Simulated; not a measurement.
# ZrO2 (Cubic zirconia, Fm-3m) under uniaxial strain along [001], part 2 of 3

Wanted: the shifts of the zone-centre modes of ZrO2 (Cubic zirconia, Fm-3m) with strain.

DFT LDA, scalar-relativistic, plane waves, PAW; PAW set soft_1.

So far. Step 3 (Tight relaxation): The forces vanish by symmetry and the pressure is -0.004 GPa, within the tolerances set. The cell now holds 10.58 Å³/atom.

The database entry behind the starting cell differs from later determinations by our own check (about 0.5 % short), so it need not match the best structure at ambient conditions.

### Step 4. Zone-centre response at rest

The modes at rest are the reference of the series, and the response to a field gives the dielectric tensor and the Born charges.

Input file input.yaml:

```yaml
crystal:
  lattice:
    - [0.0, 2.5132368713, 2.5132368713]
    - [2.5132368713, 0.0, 2.5132368713]
    - [2.5132368713, 2.5132368713, 0.0]
  atoms:
    - { symbol: O, position: [0.25, 0.25, 0.25] }
    - { symbol: O, position: [0.75, 0.75, 0.75] }
    - { symbol: Zr, position: [0.0, 0.0, 0.0] }
kpoints:
  mp_grid: { grid: [8, 8, 8] }
hamiltonian:
  xc: lda
  pseudopotentials: { kind: paw, paw: { folder: soft_1 }, xc_functional: pbe }
scf:
  occupations: { method: fixed }
output:
  eigenvalues: true
phonons:
  method: dfpt
  dielectric: true
  rigid_motions: translations
```

On the command line:

```
> dft run input.yaml --threads 4 --pin off --max-ram 10240MiB --backend cpu --events-out ev --progress --plain --runs-dir out
```

Numbers of over 12 decimals in the logs are rounded to 6 here.

Log:

```text
[...]
Crystal: 3 atoms, lattice volume = 31.749 Å³
Basis set: ecut = 420 eV, 609 PW (Γ), exchange–correlation on 48×48×48 points (8 copies of the dense FFT grid, shifted against one another)
Bands: 16, of which v1, the nominal top of the filled ones, is band 12 counted from 1 (11 counted from 0)
Symmetry: 48 space group operations
k-points: 95 of 512 (irreducible under 4 space group operations, time reversal used)
[...]
SCF iter   1: F=—  HF=-5193.751753 eV  |F-HF|=—  |Δ(HF+E_count)|=         —  Δρ=5.61e-2  dr2=9.29e-1  ethr=3.10e-3  ⟨swp⟩=4.0  Hψ=6721  notcnv=0  defer=190
[...]
SCF iter   9: F=-5193.579285 eV  HF=-5193.579285 eV  |F-HF|=7.28e-12  |Δ(HF+E_count)|=  4.82e-10  Δρ=1.48e-7  dr2=7.85e-12  ethr=1.00e-12  ⟨swp⟩=7.0  Hψ=9988  notcnv=0
SCF 1 converged in 9 iterations: F = -5193.579285 eV  dr2 = 7.85e-12
[...]
DFPT response loops at Γ: preconditioner auto → none (the input reference at scf.mixing.eps_inf says where Resta's filter doesn't serve); β = 0.50; Broyden in place of MSR1
SCF converged after 9 iterations
Free energy (F): -5193.579285 eV
[...]
Internal energy: -5193.579285 eV  (E = F + TS)
E sigma→0 (E₀):  -5193.579285 eV
Fermi energy:    12.358904 eV
[...]
--- Band table (eV; the first three rows and the last of 95) ---
  k-point 0: bands = [... 8 lower, 6.8559, 11.8030, 11.8030, 11.8030, 15.7098, 15.7098, 19.0098, 22.2153]
  k-point 1: bands = [... 8 lower, 7.3149, 11.4274, 11.5001, 11.5001, 16.0287, 16.0287, 19.4762, 21.6399]
  k-point 2: bands = [... 8 lower, 8.3771, 10.6801, 10.9870, 10.9870, 16.4817, 16.4817, 19.3484, 21.4990]
  k-point 94: bands = [... 8 lower, 9.8958, 9.8958, 10.9221, 12.1445, 16.8666, 17.0417, 19.0002, 19.0002]
--- Phonons (Γ-DFPT): 2 representative perturbations + reference, on 95 of 512 k-points (Σ response iterations 6) ---
  k mesh reduced under 4 symmetry operations, with k and −k counted as one. Each operation leaves every solved perturbation unchanged. A smaller set is not considered because the run solves the response to a homogeneous field
  ASR residual: 1.064e-4 → 0.000e0 eV/Å²; symmetrization residual: 1.092e-6 eV/Å²
  ASR residual per site (eV/Å²): 2.92e-5 2.92e-5 1.06e-4
  Γ frequencies (cm⁻¹): 0.00 0.00 0.00 262.41 262.41 262.41 580.30 580.30 580.30
  ε∞ (high-frequency dielectric tensor):
        5.801390    -0.000000     0.000000
        0.000000     5.801390     0.000000
        0.000000     0.000000     5.801390
  ε⁰ (static dielectric tensor: ions relaxed, cell fixed):
       37.142153    -0.000000    -0.000000
       -0.000000    37.142153     0.000000
       -0.000000     0.000000    37.142153
  ε⁰ − ε∞ (ionic part):
       31.340763    -0.000000    -0.000000
       -0.000000    31.340763     0.000000
       -0.000000     0.000000    31.340763
  softest optical mode at Γ: 262.41 cm⁻¹; the repairs (sum rule, projections) moved no ω² at Γ by more than (0.82 cm⁻¹)²
  Born effective charges Z* (e; rows j = field, columns β = displacement):
    site 0:
        -2.87166    0.00000   -0.00000
        -0.00000   -2.87166   -0.00000
         0.00000    0.00000   -2.87166
    site 1:
        -2.87166   -0.00000    0.00000
         0.00000   -2.87166    0.00000
        -0.00000    0.00000   -2.87166
    site 2:
         5.74332   -0.00000    0.00000
         0.00000    5.74332    0.00000
         0.00000   -0.00000    5.74332
  Z* charge neutrality: 2.195e-6 e pre-enforcement
  k-mesh period / interband length: 28.4 Å / 1.39 Å = 20.53 at k = (0.0000, 0.0000, 0.0000), direct gap 3.907 eV — 14 or more, which is no proof of convergence
  optical modes at Γ without the LO–TO term, one row a degenerate level:
      ω (cm⁻¹)  modes    IR ((D/Å)²/amu)
        262.41      3            96.3759
        580.30      3             0.0000
  optical modes at Γ + LO–TO along q̂ = [1.0000, 0.0000, 0.0000]:
      ω (cm⁻¹)  modes    IR ((D/Å)²/amu)
        262.41      2            64.2506
        580.30      3             0.0000
        663.97      1            32.1253
  optical modes at Γ + LO–TO along q̂ = [0.0000, 1.0000, 0.0000]:
      ω (cm⁻¹)  modes    IR ((D/Å)²/amu)
        262.41      2            64.2506
        580.30      3             0.0000
        663.97      1            32.1253
  optical modes at Γ + LO–TO along q̂ = [0.0000, 0.0000, 1.0000]:
      ω (cm⁻¹)  modes    IR ((D/Å)²/amu)
        262.41      2            64.2506
        580.30      3             0.0000
        663.97      1            32.1253
```

Run time: 31 s. Hardware: 4 threads of Intel Xeon at 2.50GHz (Skylake/Cascade Lake), shared host; peak memory 0.49 GiB; 44 s of CPU time.

The column dr2 measures how far the density is from self-consistency, as an energy; F and HF (Harris–Foulkes) agree once it is small.

This step gave:

```yaml
sum_rule_residual_before_enforcement: 1.06e-4 eV/Å²
miss_of_the_charge_sum_rule: 2.19e-6 e
point_group: m-3m
highest_optical_mode_at_the_zone_centre_no_lo_to_term: 580.3 cm⁻¹
lowest_optical_zone_centre_mode: 262.4 cm⁻¹
mean_high_frequency_dielectric_constant: 5.801
largest_born_charge_third_of_the_trace: 5.743 e
mean_static_dielectric_constant: 37.14
top_of_the_zone_centre_spectrum_with_the_field: 664.0 cm⁻¹
```

Without the LO-TO term. Patterns of degenerate modes are one choice out of their space. The modes at Γ (shares of kinetic energy by element, %):

| mode | frequency (cm⁻¹) | symmetry | O % | Zr % |
| --- | --- | --- | --- | --- |
| 1 | 0.0 | acoustic | 26 | 74 |
| 2 | 0.0 | acoustic | 26 | 74 |
| 3 | 0.0 | acoustic | 26 | 74 |
| 4 | 262.4 | T1u | 74 | 26 |
| 5 | 262.4 | T1u | 74 | 26 |
| 6 | 262.4 | T1u | 74 | 26 |
| 7 | 580.3 | T2g | 100 | 0 |
| 8 | 580.3 | T2g | 100 | 0 |
| 9 | 580.3 | T2g | 100 | 0 |

Displacements in mode 4 (262.4 cm⁻¹), the largest set to 1:
```
O1   0.00 -0.35  1.00
O2   0.00 -0.35  1.00
Zr3  0.00  0.12 -0.35
```

Displacements in mode 8 (580.3 cm⁻¹), the largest set to 1:
```
O1   0.00 -0.07 -1.00
O2   0.00  0.07  1.00
Zr3  0.00  0.00  0.00
```

Optical modes at the zone centre, without and with the macroscopic field of the longitudinal modes; each column is sorted by frequency, so a row need not hold one and the same mode. Modes with and without the field, by row:

| rank among optical modes | no field (cm⁻¹) | q along (1, 0, 0) (cm⁻¹) |
| --- | --- | --- |
| 1 | 262.4 | 262.4 |
| 2 | 262.4 | 262.4 |
| 3 | 262.4 | 580.3 |
| 4 | 580.3 | 580.3 |
| 5 | 580.3 | 580.3 |
| 6 | 580.3 | 664 |

Born charge (rows field, columns displacement) (e), principal values of the symmetric part by kind of site:

| atom | atoms with these values | low | middle | high | mean |
| --- | --- | --- | --- | --- | --- |
| O1 | 2 | -2.87 | -2.87 | -2.87 | -2.87 |
| Zr3 | 1 | 5.74 | 5.74 | 5.74 | 5.74 |

In full for Zr3:

```
5.74 0.00 0.00
0.00 5.74 0.00
0.00 0.00 5.74
```

High-frequency dielectric tensor:

```
5.80 0.00 0.00
0.00 5.80 0.00
0.00 0.00 5.80
```

Static dielectric tensor (ions relaxed, fixed cell):

```
37.14  0.00  0.00
 0.00 37.14  0.00
 0.00  0.00 37.14
```

Transverse modes. Lines of the infrared spectrum (strongest = 100):

| position (cm⁻¹) | label | relative intensity |
| --- | --- | --- |
| 262 | T1u | 100 |
| 580 | T2g | 0.0 |

Before it was imposed, the acoustic sum rule was missed by 1.1e-4 eV/Å² and the charge sum rule by 2.2e-6 e. Small misses are needed for a sound result but don't prove that mesh and cutoff are converged. The lowest optical mode is real, 262 cm⁻¹.

### Step 5. A member of the series: uniaxial strain of +4 % along [001]

The cell takes a uniaxial strain of +4 % along [001]. The strained length and the angles are held, while the rest of the cell and the atoms relax.

input.yaml, the sections that differ from step 4:

```yaml
crystal:
  lattice:
    - [0.0, 2.5012690974, 2.6137663461]
    - [2.5012690974, 0.0, 2.6137663461]
    - [2.5012690974, 2.5012690974, 0.0]
  atoms:
    - { symbol: O, position: [0.25, 0.25, 0.25] }
    - { symbol: O, position: [0.75, 0.75, 0.75] }
    - { symbol: Zr, position: [0.0, 0.0, 0.0] }
  conventional_axes: [[-1, 1, 1], [1, -1, 1], [1, 1, -1]]
output:
  forces: true
  stress: true
  eigenvalues: true
relax:
  adjacent_minimum: "off"
  f_tol: 0.001
  max_steps: 60
  cell: { stress_tol: 0.01, fix: [c, angles] }
# kpoints, hamiltonian, scf: as in step 4
# phonons: removed
```

Log:

```text
[...]
Crystal: 3 atoms, lattice volume = 32.705 Å³
Basis set: ecut = 420 eV, 625 PW (Γ)
Bands: 16, of which v1, the nominal top of the filled ones, is band 12 counted from 1 (11 counted from 0)
Symmetry: 16 space group operations
[...]
k-points: 59 of 512
[...]
--- Relaxed structure (4 steps of the walk, 4 accepted, 2 SCFs on fresh bases) ---
[...]
cell:  # Å, volume = 32.6109 Å³
    - [0.0, 2.497657, 2.6137663461]
    - [2.497657, 0, 2.6137663461]
    - [2.497657, 2.497657, 0]
  atoms:
    - { symbol: O, position: [0.250000, 0.250000, 0.250000] }
    - { symbol: O, position: [0.750000, 0.750000, 0.750000] }
    - { symbol: Zr, position: [0, 0, 0] }
[key lines of the parts left out:]
SCF converged after 5 iterations
Free energy (F): -5193.498071 eV
Fermi energy:    12.104029 eV
P = ⅓ Tr σ = -6.7638 GPa (-67.638 kbar)
```

Run time: 18 s. Hardware: 4 threads; peak memory 0.35 GiB; 26 s of CPU time.

Relaxation path:

| step | energy less that of the first step (eV) | largest force component (eV/Å) | pressure (GPa) | volume (Å³) |
| --- | --- | --- | --- | --- |
| 1 | 0.0000 | 0.0000 | -7.46 | 32.71 |
| 2 | -0.0007 | 0.0000 | -6.47 | 32.58 |
| 3 | -0.0006 | 0.0000 | -6.76 | 32.61 |
| 4* | -0.0003 | 0.0000 | -6.78 | 32.61 |
| 5 | -0.0003 | 0.0000 | -6.76 | 32.61 |
| 6* | -0.0003 | 0.0000 | -6.76 | 32.61 |

Relaxation steps marked * repeat the geometry before them on a plane-wave basis chosen anew for their cell, so energy and pressure can jump there.

The run keeps the 16 symmetry operations that it works with, so distortions that break them were not tested.

| conventional cell, symmetrised | before | after | change |
| --- | --- | --- | --- |
| a (Å) | 3.537 | 3.532 | -0.1 % |
| b (Å) | 3.537 | 3.532 | -0.1 % |
| c (Å) | 5.228 | 5.228 | -0.0 % |
| volume (Å³/atom) | 10.90 | 10.87 | -0.3 % |

Final coordinates:

```xyz
3
Lattice="0.0000 2.4977 2.6138 2.4977 0.0000 2.6138 2.4977 2.4977 0.0000" Properties=species:S:1:pos:R:3 pbc="T T T"
O     1.2488    1.2488    1.3069
O     3.7465    3.7465    3.9206
Zr    0.0000    0.0000    0.0000
```

Numbers from this step:

- pressure: -6.764 GPa
- gap on the k-mesh: 2.815 eV
- volume per atom: 10.87 Å³

The forces vanish by symmetry.

The cell shrank by 0.3 % in volume.

### Step 6. Modes of this member: uniaxial strain of +4 % along [001]

The zone-centre modes follow for uniaxial strain of +4 % along [001], with the response to a field.

input.yaml, the sections that differ from step 5:

```yaml
crystal:
  lattice:
    - [0.0, 2.4976568152, 2.6137663461]
    - [2.4976568152, 0.0, 2.6137663461]
    - [2.4976568152, 2.4976568152, 0.0]
  atoms:
    - { symbol: O, position: [0.25, 0.25, 0.25] }
    - { symbol: O, position: [0.75, 0.75, 0.75] }
    - { symbol: Zr, position: [0.0, 0.0, 0.0] }
output:
  eigenvalues: true
phonons:
  method: dfpt
  dielectric: true
  rigid_motions: translations
# kpoints, hamiltonian, scf: as in step 5
# relax: removed
```

Log:

```text
[...]
Crystal: 3 atoms, lattice volume = 32.611 Å³
Basis set: ecut = 420 eV, 625 PW (Γ), exchange–correlation on 60×60×60 points (8 copies of the dense FFT grid, shifted against one another)
Bands: 16, of which v1, the nominal top of the filled ones, is band 12 counted from 1 (11 counted from 0)
Symmetry: 16 space group operations
k-points: 260 of 512 (irreducible under 1 space group operation, time reversal used)
[...]
SCF iter   1: F=—  HF=-5193.645872 eV  |F-HF|=—  |Δ(HF+E_count)|=         —  Δρ=5.36e-2  dr2=8.53e-1  ethr=3.10e-3  ⟨swp⟩=4.0  Hψ=18367  notcnv=0  defer=513
[...]
SCF iter   9: F=-5193.498072 eV  HF=-5193.498072 eV  |F-HF|=9.09e-12  |Δ(HF+E_count)|=  7.84e-10  Δρ=2.00e-7  dr2=1.30e-11  ethr=1.00e-12  ⟨swp⟩=6.6  Hψ=26529  notcnv=0
SCF 1 converged in 9 iterations: F = -5193.498072 eV  dr2 = 1.30e-11
[...]
NSCF: frozen V_eff on 3 k-points
[...]
SCF converged after 9 iterations
Free energy (F): -5193.498072 eV
[...]
Internal energy: -5193.498072 eV  (E = F + TS)
E sigma→0 (E₀):  -5193.498072 eV
Fermi energy:    12.104028 eV
[...]
--- Band table (eV; the first three rows and the last of 260) ---
  k-point 0: bands = [... 8 lower, 6.6222, 11.0035, 11.5782, 11.5782, 14.9192, 15.4106, 18.4242, 21.3813]
  k-point 1: bands = [... 8 lower, 7.0267, 10.7151, 11.2150, 11.2700, 15.2605, 15.6768, 18.8866, 20.8658]
  k-point 2: bands = [... 8 lower, 8.0370, 10.1622, 10.5723, 10.7171, 15.8025, 16.0024, 18.7362, 20.7317]
  k-point 259: bands = [... 8 lower, 9.3338, 9.4060, 10.2576, 10.2743, 15.7726, 15.9604, 18.0964, 20.4954]
[...]
k mesh reduced under 1 symmetry operation, with k and −k counted as one. Each operation leaves every solved perturbation unchanged. A smaller set is not considered because the run solves the response to a homogeneous field
  ASR residual: 1.617e-4 → 0.000e0 eV/Å²; symmetrization residual: 1.665e-6 eV/Å²
  ASR residual per site (eV/Å²): 3.22e-5 3.22e-5 1.62e-4
  Γ frequencies (cm⁻¹): 0.00 0.00 0.00 221.93 229.81 229.81 505.33 579.40 579.40
  ε∞ (high-frequency dielectric tensor):
        5.752958     0.000000    -0.000000
       -0.000000     5.752958     0.000000
       -0.000000    -0.000000     6.082849
  ε⁰ (static dielectric tensor: ions relaxed, cell fixed):
       44.142261     0.000000     0.000000
        0.000000    44.142261    -0.000000
        0.000000    -0.000000    51.990758
  ε⁰ − ε∞ (ionic part):
       38.389303     0.000000     0.000000
        0.000000    38.389303    -0.000000
        0.000000    -0.000000    45.907909
[...]
Born effective charges Z* (e; rows j = field, columns β = displacement):
    site 0:
        -2.82086    0.00000    0.00000
        -0.00000   -2.82086    0.00000
         0.00000   -0.00000   -2.97894
    site 1:
        -2.82086    0.00000    0.00000
        -0.00000   -2.82086    0.00000
         0.00000   -0.00000   -2.97894
    site 2:
         5.64172   -0.00000   -0.00000
         0.00000    5.64172   -0.00000
        -0.00000    0.00000    5.95788
  Z* charge neutrality: 1.241e-6 e pre-enforcement
[...]
optical modes at Γ without the LO–TO term, one row a degenerate level:
      ω (cm⁻¹)  modes    IR ((D/Å)²/amu)
        221.93      1            34.5704
        229.81      2            61.9975
        505.33      1             0.0000
        579.40      2             0.0000
  optical modes at Γ + LO–TO along q̂ = [1.0000, 0.0000, 0.0000]:
      ω (cm⁻¹)  modes    IR ((D/Å)²/amu)
        221.93      1            34.5704
        229.81      1            30.9987
        505.33      1             0.0000
        579.40      2             0.0000
        636.57      1            30.9987
  optical modes at Γ + LO–TO along q̂ = [0.0000, 1.0000, 0.0000]:
      ω (cm⁻¹)  modes    IR ((D/Å)²/amu)
        221.93      1            34.5704
        229.81      1            30.9987
        505.33      1             0.0000
        579.40      2             0.0000
        636.57      1            30.9987
  optical modes at Γ + LO–TO along q̂ = [0.0000, 0.0000, 1.0000]:
      ω (cm⁻¹)  modes    IR ((D/Å)²/amu)
        229.81      2            61.9975
        505.33      1             0.0000
        579.40      2             0.0000
        648.81      1            34.5704
```

It took 95 s on 4 threads; peak memory 0.79 GiB; 3.6 min of CPU time.

This step gave:

| Quantity | Value |
| --- | --- |
| sum-rule residual before enforcement | 1.62e-4 eV/Å² |
| miss of the charge sum rule | 1.24e-6 e |
| point group | 4/mmm |
| highest optical mode at the zone centre (no LO-TO term) | 579.4 cm⁻¹ |
| lowest optical zone-centre mode | 221.9 cm⁻¹ |
| mean high-frequency dielectric constant | 5.863 |
| largest Born charge (third of the trace) | 5.747 e |
| mean static dielectric constant | 46.76 |
| top of the zone-centre spectrum with the field | 648.8 cm⁻¹ |

Without the LO-TO term. Patterns of degenerate modes are one choice out of their space. Modes at Γ, with each element's share of the kinetic energy:

| mode | frequency (cm⁻¹) | symmetry | O % | Zr % |
| --- | --- | --- | --- | --- |
| 1 | 0.0 | acoustic | 26 | 74 |
| 2 | 0.0 | acoustic | 26 | 74 |
| 3 | 0.0 | acoustic | 26 | 74 |
| 4 | 221.9 | A2u | 74 | 26 |
| 5 | 229.8 | Eu | 74 | 26 |
| 6 | 229.8 | Eu | 74 | 26 |
| 7 | 505.3 | B1g | 100 | 0 |
| 8 | 579.4 | Eg | 100 | 0 |
| 9 | 579.4 | Eg | 100 | 0 |

Displacements in mode 4 (221.9 cm⁻¹), the largest set to 1:
```
O1   0.00  0.00  1.00
O2   0.00  0.00  1.00
Zr3  0.00  0.00 -0.35
```

Displacements in mode 9 (579.4 cm⁻¹), the largest set to 1:
```
O1  -1.00  0.00  0.00
O2   1.00  0.00  0.00
Zr3  0.00  0.00  0.00
```

Transverse modes. Lines of the infrared spectrum (strongest = 100):

| position (cm⁻¹) | label | relative intensity |
| --- | --- | --- |
| 222 | A2u | 56 |
| 230 | Eu | 100 |
| 505 | B1g | 0.0 |
| 579 | Eg | 0.0 |

Without the LO-TO term the lowest optical mode is real, 222 cm⁻¹, and the highest lies at 579.4 cm⁻¹.

### Step 7. A member of the series: uniaxial strain of -4 % along [001]

The cell takes a uniaxial strain of -4 % along [001]. The strained length and the angles are held, while the rest of the cell and the atoms relax.

input.yaml, the sections that differ from step 6:

```yaml
crystal:
  lattice:
    - [0.0, 2.5267657239, 2.4127073965]
    - [2.5267657239, 0.0, 2.4127073965]
    - [2.5267657239, 2.5267657239, 0.0]
  atoms:
    - { symbol: O, position: [0.25, 0.25, 0.25] }
    - { symbol: O, position: [0.75, 0.75, 0.75] }
    - { symbol: Zr, position: [0.0, 0.0, 0.0] }
  conventional_axes: [[-1, 1, 1], [1, -1, 1], [1, 1, -1]]
output:
  forces: true
  stress: true
  eigenvalues: true
relax:
  adjacent_minimum: "off"
  f_tol: 0.001
  max_steps: 60
  cell: { stress_tol: 0.01, fix: [c, angles] }
# kpoints, hamiltonian, scf: as in step 6
# phonons: removed
```

Log:

```text
[...]
Crystal: 3 atoms, lattice volume = 30.808 Å³
Basis set: ecut = 420 eV, 585 PW (Γ)
Bands: 16, of which v1, the nominal top of the filled ones, is band 12 counted from 1 (11 counted from 0)
Symmetry: 16 space group operations
[...]
k-points: 59 of 512
[...]
k-point 58: bands = [... 8 lower, 9.5394, 11.0653, 11.0653, 13.2145, 16.7192, 17.8060, 19.7167, 20.8384]
--- Relaxed structure (4 steps of the walk, 4 accepted, 2 SCFs on fresh bases) ---
[...]
cell:  # Å, volume = 30.9265 Å³
    - [0.0, 2.531617, 2.4127073965]
    - [2.531617, 0.0, 2.4127073965]
    - [2.531617, 2.531617, 0.0]
  atoms:
    - { symbol: O, position: [0.25, 0.25, 0.25] }
    - { symbol: O, position: [0.75, 0.75, 0.75] }
    - { symbol: Zr, position: [0, 0, 0] }
[key lines of the parts left out:]
SCF converged after 5 iterations
Free energy (F): -5193.489916 eV
Fermi energy:    13.214468 eV
P = ⅓ Tr σ = 7.6071 GPa (76.071 kbar)
```

The job ended after 20 s (4 threads; peak memory 0.34 GiB).

Step by step:

| step | energy less that of the first step (eV) | largest force component (eV/Å) | pressure (GPa) | volume (Å³) |
| --- | --- | --- | --- | --- |
| 1 | 0.0000 | 0.0000 | 8.76 | 30.81 |
| 2 | 0.0001 | 0.0000 | 7.34 | 30.95 |
| 3 | 0.0000 | 0.0000 | 7.60 | 30.92 |
| 4* | -0.0006 | 0.0000 | 7.63 | 30.92 |
| 5 | -0.0006 | 0.0000 | 7.61 | 30.93 |
| 6* | -0.0006 | 0.0000 | 7.61 | 30.93 |

Relaxation steps marked * repeat the geometry before them on a plane-wave basis chosen anew for their cell, so energy and pressure can jump there.

The run keeps the 16 symmetry operations that it works with, so distortions that break them were not tested.

| conventional cell, symmetrised | before | after | change |
| --- | --- | --- | --- |
| a (Å) | 3.573 | 3.580 | +0.2 % |
| b (Å) | 3.573 | 3.580 | +0.2 % |
| c (Å) | 4.825 | 4.825 | +0.0 % |
| volume (Å³/atom) | 10.27 | 10.31 | +0.4 % |

Final coordinates:

```
O Zr
1.0
     0.00000    2.53162    2.41271
     2.53162    0.00000    2.41271
     2.53162    2.53162    0.00000
O Zr
2 1
Direct
  0.25000 0.25000 0.25000
  0.75000 0.75000 0.75000
  0.00000 0.00000 0.00000
```

Numbers from this step:

```yaml
pressure: 7.607 GPa
gap_on_the_k_mesh: 2.754 eV
volume_per_atom: 10.31 Å³
```

The forces vanish by symmetry.

The cell grew by 0.4 % in volume.

(Continued in part 3 of 3.)

[Logs are printed without paths, hosts, clocks, repeated set-up lines and the standing remarks that a program may print on its own settings, such as how far it seeks lower states.]

[Hosts, paths, dates, database ids (printed as entryN), source tags and the programs' standing remarks are cut or masked in the printed files.]
